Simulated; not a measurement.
# Gap against volume in Priceite (P2_1/c), Ca2B5H7O13 (108 atoms)

The cell holds 108 atoms: 8 Ca, 20 B, 28 H and 52 O. Its edges and angles: a = 11.582 Å, b = 6.971 Å, c = 12.345 Å, α = 90.0°, β = 110.7°, γ = 90.0°. It derives from Ca2B5H7O13 (P2_1/c), repeated 1×1×1. The starting structure: Ca2B5H7O13, space group P2_1/c, structure from the Crystallography Open Database, 1 x 1 x 1 conventional cells; every coordinate displaced by a Gaussian of 0.02 Å; bonds to H set to neutron lengths (C-H 1.089, N-H 1.015, O-H 0.983, B-H 1.19 Å) where the listed ones are shorter.

Calculated with an electronic-structure code: Kohn-Sham DFT, PBE+D4, PAW (set soft_2), plane waves; cutoff 420 eV, k-mesh 1×2×1, fixed occupations. The relaxed cell was scaled evenly and the atoms were relaxed at each volume. The gap is that between the highest filled and the lowest empty Kohn-Sham level on the run's k-points.

```
volume (Å³/atom)  gap (eV)
          7.7709               6.441
          8.1162               6.174
          8.3752               5.957
          8.6343               5.737
          8.8933                   ?
          9.1523               5.311
```

**Question.** Fit a straight line in ln V to the rows given and interpolate to the withheld row.

**Working.**

A volume deformation potential makes the spacing linear in u = ln(V/V0), with V0 = 8.6343 Å³ the relaxed volume; v is the spacing.

```
u = ln(V/V0)  v (eV)
   -0.105360  6.4411
  -0.0618757  6.1737
  -0.0304603  5.9568
           0  5.7372
   0.0582684  5.3112
```

With n = 5: mean u = -0.0278856, mean v = 5.92400, Σ(u − ū)² = 0.015364, Σ(u − ū)(v − v̄) = -0.10664. Slope b = -0.10664 / 0.015364 = -6.9406; intercept a = v̄ − b ū = 5.7305.

At the withheld volume u = 0.02956, and v = a + b u.

Prediction at 8.8933: 5.525 eV. The run gave 5.524 eV, so the fit is high by 0.0015 eV (0.027 % of the value).

The slope, -6.94 eV, says that the spacing narrows on expansion. Among the rows given, the largest miss of the fit is at 7.7709, by 0.021 eV (1.8 % of the range of the table).

Limits: The table spans 16 % in volume, wide for a linear law. Semilocal functionals tend to put gaps under measured ones. The mesh needn't hold the band edges.

Wall times in the study that this comes from, which may hold more runs than are used here (PBE+D4, Ca2B5H7O13, 108 atoms, k-mesh 1×2×1, cutoff 420 eV), all on 4 threads of Intel Xeon Platinum 8488C (Sapphire Rapids), shared host:

| run | runs | wall time |
| --- | --- | --- |
| SCF and DOS | 1 | 23 s |
| relaxation of atoms | 5 | 85 s to 5.9 min each |

[Logs are printed without paths, hosts, clocks, repeated set-up lines and the standing remarks that a program may print on its own settings, such as how far it seeks lower states.]

[Hosts, paths, dates, database ids (printed as entryN), source tags and the programs' standing remarks are cut or masked in the printed files.]
